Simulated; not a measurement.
# Charge state 0 of Cd_Al in AlN (P6_3mc), part 2 of 2

Aim: the structure, spin and electronic states of Cd_Al in AlN (P6_3mc) with charge 0. The model is a cell of 72 host atoms with 1 Al taken out and 1 Cd put in.

Plane-wave PAW DFT, r2SCAN; relaxation and single points of a defect supercell.

So far: Set-up; Relaxing the atoms, r2SCAN.

## Step 3: Single point on the relaxed structure

Level of this step: plane-wave PAW DFT, r2SCAN; single point of a neutral defect supercell on the structure relaxed with r2SCAN; PAW set soft_1.

Defect states can disperse in a cell of this size, so the energy is taken again at a 2×2×2 shifted mesh, on the relaxed structure. This run also reports how far each state near the gap is spread, and the spin density at the nuclei.

The sampling is now a 2×2×2 shifted mesh.

Input file q0_M1.point/input.yaml:

```yaml
crystal:
  checkpoint: "../q0_M1.relax.run"
  host: checkpoint
basis:
  ecutwfc: 500
  xc_grid: 2
hamiltonian:
  xc: r2scan
  pseudopotentials: { kind: paw, paw: { folder: soft_1 } }
kpoints:
  mp_grid: { grid: [2, 2, 2], shift: [0.5, 0.5, 0.5] }
magnetization:
  spin_polarized: true
  initial_magnetization: 1
  spin_locking: { lock_magnetization: hard }
scf:
  occupations: { method: fermi_dirac, width: 0.01 }
  max_iter: 100
output:
  forces: true
  eigenvalues: true
  charged_corrections:
    epsilon: [4.49, 4.49, 4.72]
    static_epsilon: [8.15, 8.15, 9.65]
    defect_position: [0.444444, 0.555556, 0.499602]
  eigenstates: { localisation: true }
  populations: true
  efg: {}
checkpoint:
  read: "../q0_M1.relax.run"
  write: "../q0_M1.point.run"
  compress: false
  write_wavefunctions: false
  write_every: 100000
```

Launch:

```bash
$ dft run input.yaml --threads 4 --pin off --max-ram 7536MiB --backend cpu --events-out ev --progress --plain --runs-dir out
```

Numbers of over 12 decimals in the logs are rounded to 6 here.

The log of the run:

```text
[...]
crystal.checkpoint: the structure is that of <dir>, a `relax` run, at its step 7: its result, under r2scan at a charge of 0 e; 72 atoms read, 0 with a starting moment; crystal.structure_sha256 for this input is
Cd: output.efg is read without spin–orbit coupling, which moves field gradients at and beside such atoms by some per cent and up to a factor of two; PAW files take it under magnetization.noncollinear and magnetization.spin_orbit
[...]
Crystal: 72 atoms, lattice volume = 748.907 Å³
Basis set: ecut = 500 eV, 18913 PW (Γ), exchange–correlation on 144×144×150 points (8 copies of the dense FFT grid, shifted against one another)
Bands: 225, of which v1, the nominal top of the filled ones, is band 153 counted from 1 (152 counted from 0)
Symmetry: 1 space group operations
[...]
k-points: 4 of 8 (time reversal used)
[...]
Stability of the state it starts from, as read at its close in the collinear treatment: not read, because the mixer in use, unlike msr1, does not test its closes by its own steps (another_mixer); its run was given moments
Starting moments: Σ|m| = 1 μB on 72 of 72 sites; this step starts from the density that it was given
[...]
SCF iter  14: F=-41146.740266 eV  HF=-41146.740266 eV  |F-HF|=8.37e-10  |Δ(HF+E_count)|=   6.76e-9  Δρ=7.71e-7 (↑5.78e-7 ↓7.71e-7)  dr2=8.26e-9  dr2_τ=1.21e-10  dr2_m=5.05e-10  M=1.000 μB ∫|m|=1.169 μB  ethr=2.14e-11  ⟨swp⟩=3.0  Hψ=4096  notcnv=0
SCF 1 converged in 14 iterations: F = -41146.740266 eV  dr2 = 8.26e-9
[...]
this state was not tested for a lower state beside it, because the mixer in use, unlike msr1, does not test its closes by its own steps (another_mixer; see scf.mixing.algorithm and scf.lower_state_search)
SCF converged after 14 iterations
Magnetization: 1.0000 μB (153.0000 up, 152.0000 down)
Absolute magnetization: 1.1737 μB (∫|ρ↑−ρ↓|, with the PAW one-centre terms)
[...]
Per-site moments (μB) at R_I (Å): [(3.8928887018404275e-5, 0.776740), (-5.533855228756549e-5, 0.753961), (0.00152788, 0.778299), [... 69 left out ...]
Free energy (F): -41146.740266 eV
[...]
Internal energy: -41146.738226 eV  (E = F + TS)
E sigma→0 (E₀):  -41146.739246 eV
Entropy (-TS):   -0.002040 eV (-0.028 meV/atom)
Fermi energy:    7.665227 (↑ 10.024867, ↓ 7.665227) eV
[...]
--- Forces (eV/Å), atoms counted from 1 ---
  atom   1  Al     0.02433590    -0.01714594    -0.03174228
  atom   2  Al    -0.03136132    -0.01703556     0.00604729
  [... 6 atoms left out ...]
  atom   9  Al     0.02923711    -0.02611914    -0.05048821
  [... 1 atom left out ...]
  atom  11  N      0.00411057     0.06440780    -0.05005121
  [... 1 atom left out ...]
  atom  13  Al     0.10091605     0.01861112     0.00777971
  [... 19 atoms left out ...]
  atom  33  Al     0.03636627    -0.01691905    -0.06350247
  atom  34  Cd    -0.02584525     0.00438866     0.07554041
  atom  35  N      0.09196547    -0.06387075    -0.01604903
  atom  36  N     -0.04413212     0.02812437     0.05842579
  [... 3 atoms left out ...]
  atom  40  N     -0.03508231     0.01603411     0.00803210
  atom  41  Al     0.03122238    -0.00819520    -0.04333501
  [... 1 atom left out ...]
  atom  43  N     -0.05067773    -0.03285786    -0.05025081
  [... 29 atoms left out ...]
  max |Σ_I F_I| component: 1.73e-2 eV/Å
--- PAW observables at the nuclei: V_zz in 10²¹ V/m², potentials from the cell's mean, atoms counted from 1 ---
  [... 16 lines on atoms farther from the defect left out ...]
  atom   9  Al V_zz =    +0.580402   η = 0.0232   by run symmetry: allowed
            electrostatic potential = -1231.233145 V   contact ρ = 10108.215204 e/Å³   contact ρ_s (e/Å³): all electrons -0.001230, valence -0.002807
  [... 2 lines on atoms farther from the defect left out ...]
  atom  11  N  V_zz =    +2.171724   η = 0.2897   by run symmetry: allowed
[...]
atom  13  Al V_zz =    +1.249461   η = 0.0587   by run symmetry: allowed
[...]
atom  33  Al V_zz =    +0.554779   η = 0.1089   by run symmetry: allowed
[...]
atom  34  Cd V_zz =   +19.546627   η = 0.0561   by run symmetry: allowed
[...]
atom  35  N  V_zz =    +2.654872   η = 0.2234   by run symmetry: allowed
[...]
atom  36  N  V_zz =    +0.338828   η = 0.0536   by run symmetry: allowed
[...]
atom  40  N  V_zz =    +7.630466   η = 0.0023   by run symmetry: allowed
[...]
atom  41  Al V_zz =    +0.590178   η = 0.1305   by run symmetry: allowed
[...]
atom  43  N  V_zz =    +2.510830   η = 0.2427   by run symmetry: allowed
[...]
--- Band table (eV; the first three rows and the last of 8) ---
[...]
[... further k-points left out ...]
--- Löwdin populations: 72 sites ---
  site symbol       q [e]    m [muB]
     0     Al      1.8635    -0.0006
     1     Al      1.8888    -0.0029
  [... 6 atoms left out ...]
     8     Al      1.8924    -0.0022
  [... 1 atom left out ...]
    10      N      6.1361     0.0752
  [... 1 atom left out ...]
    12     Al      1.8846    -0.0138
  [... 19 atoms left out ...]
    32     Al      1.8918    -0.0028
    33     Cd     18.4216     0.0297
    34      N      6.1240     0.1075
    35      N      6.0620     0.0208
  [... 3 atoms left out ...]
    39      N      5.9516     0.4807
    40     Al      1.8924    -0.0026
  [... 1 atom left out ...]
    42      N      6.1278     0.0954
  [... 29 atoms left out ...]
  spilling = 0.008321 (of n_electrons = 305.000000)
```

It took 4.3 min on 4 threads of Arm Neoverse V1, shared host; peak memory 4.7 GiB.

Under r2SCAN at a 2×2×2 shifted mesh the largest force component on this structure is 0.10 eV/Å, so it isn't at rest in these settings.

From eigenstates.tsv, first k-point; energies on the run's zero. The participation number counts the atoms that a state is spread over, of 72; bands count from 0.

```tsv
spin	band	energy (eV)	occupation	participation	largest share on	share
down	146	6.697	1.00	43.6	N52	0.04
down	147	6.764	1.00	33.3	N36	0.08
down	148	6.821	1.00	39.6	N27	0.05
down	149	6.879	1.00	39.2	N11	0.06
down	150	7.154	1.00	10.4	N11	0.20
down	151	7.515	1.00	7.7	N35	0.27
down	152	7.725	0.00	6.4	N40	0.36
down	153	13.069	0.00	42.6	Cd34	0.08
down	154	13.149	0.00	66.2	Al61	0.02
down	155	13.193	0.00	63.8	Al38	0.03
down	156	13.406	0.00	63.2	Al22	0.03
up	147	6.708	1.00	37.5	N43	0.07
up	148	6.793	1.00	39.2	N27	0.05
up	149	6.835	1.00	38.3	N11	0.05
up	150	6.987	1.00	20.8	N11	0.15
up	151	7.095	1.00	15.7	N43	0.17
up	152	7.354	1.00	7.9	N35	0.27
up	153	12.970	0.00	27.3	Cd34	0.13
up	154	13.139	0.00	65.9	Al61	0.03
up	155	13.180	0.00	63.6	Al38	0.03
up	156	13.396	0.00	63.7	Al18	0.03
up	157	13.468	0.00	64.2	Al57	0.03
```

Under r2SCAN at the first k-point of a 2×2×2 shifted mesh, the highest filled state is spin down, spread over 8 of 72 atoms, and the lowest empty one, 0.21 eV above it, is spin down, spread over 6 of 72 atoms.

Löwdin populations of the atoms near the centre, and their excess over far atoms of the same element, which can also hold differences between inequivalent host sites (the log counts sites from 0):

```tsv
atom	distance from the centre (Å)	electrons	excess
Cd34	0.04	18.422	-
N35	2.13	6.124	0.055
N11	2.13	6.136	0.067
N43	2.14	6.128	0.059
N40	2.17	5.952	-0.117
N36	3.05	6.062	-0.007
Al9	3.10	1.892	0.030
Al41	3.10	1.892	0.030
```

The largest moments in the atoms' spheres: N40 0.33, N35 0.07, N43 0.06, Cd34 0.06, N11 0.05, N15 0.04 μB.

Contact couplings A = (2/3) μ0 ge μB gN μN ρs / (2S h), for each element's most abundant magnetic isotope:

```tsv
atom	isotope	distance from the centre (Å)	contact spin density (e/Å³)	A (MHz)
Cd34	111Cd	0.04	-2.38	335.8
N40	14N	2.17	0.435	20.8
Al13	27Al	3.13	-0.110	-19.0
Al37	27Al	3.13	-0.109	-18.9
Al45	27Al	3.13	-0.108	-18.7
Al38	27Al	4.97	0.0380	6.6
Al58	27Al	3.14	-0.0285	-4.9
Al26	27Al	3.14	-0.0270	-4.7
Al66	27Al	3.14	-0.0235	-4.1
Al42	27Al	3.13	-0.0230	-4.0
```

From the caveats of place-levels on the r2SCAN run of this state at a 2×2×2 shifted mesh, each cut to its opening words:

- charge 0 (1 μB): its displacements don't fall off away from the defect: farther atoms stand 0.012 Å off the host's places
- charge 0 (1 μB): flagged: stability check not made

## Step 4: Summary of results

| Item | Value |
| --- | --- |
| charge | 0 |
| total moment | 1.00 μB, locked in the input |
| energy gained in the first finished relaxation of this state as set up | 4.90 eV, from the randomly displaced start |
| largest displacement from the ideal sites | 0.27 Å |
| neighbours of Cd34 | N 2.12, N 2.12, N 2.12, N 2.21, N 3.01, Al 3.07, Al 3.07, Al 3.07, Al 3.13, Al 3.13 Å |
| move of Cd34 off its site | 0.04 Å |
| highest filled state at the first k-point | spin down, spread over 8 of 72 atoms |
| lowest empty state at the first k-point | 0.21 eV above it, spin down, spread over 6 of 72 atoms |
| largest moment in an atom's sphere | 0.33 μB on N40 |
| largest contact hyperfine coupling | 336 MHz (111Cd, Cd34) |

At charge 0 the cell relaxes by 4.90 eV from its start (a figure that depends in part on that start) in its first finished relaxation; after the last one (r2SCAN) atoms stand up to 0.27 Å from the ideal sites; at the first k-point the highest filled state is spread over 8 of 72 atoms and the lowest empty one lies 0.21 eV above it. place-levels (r2SCAN) holds charge 0 at 1 μB, and puts (+1/0) at 0.09 eV and (0/−1) at 0.68 eV above the valence top, with a gap of 4.88 eV. The energy fell by 4.900 eV from the randomly displaced start; against the sites as typed, N40 ends farthest off, by 0.27 Å, once the mean shift is taken out. Keep in mind: r2SCAN makes the gap too small and tends to spread out bound carriers; spin–orbit coupling, which can matter with heavy atoms, is left out; force components of up to 0.10 eV/Å remain in a run at the final settings.

[Logs are printed without paths, hosts, clocks, repeated set-up lines and the standing remarks that a program may print on its own settings, such as how far it seeks lower states.]

[Hosts, paths, dates, database ids (printed as entryN), source tags and the programs' standing remarks are cut or masked in the printed files.]

[A defect's name tells the site on which it was built; relaxed atoms can leave that site.]

[For some hosts the program warned that the k-mesh of the response run may be too coarse for force constants and the static dielectric constant; such warnings are not shown here.]
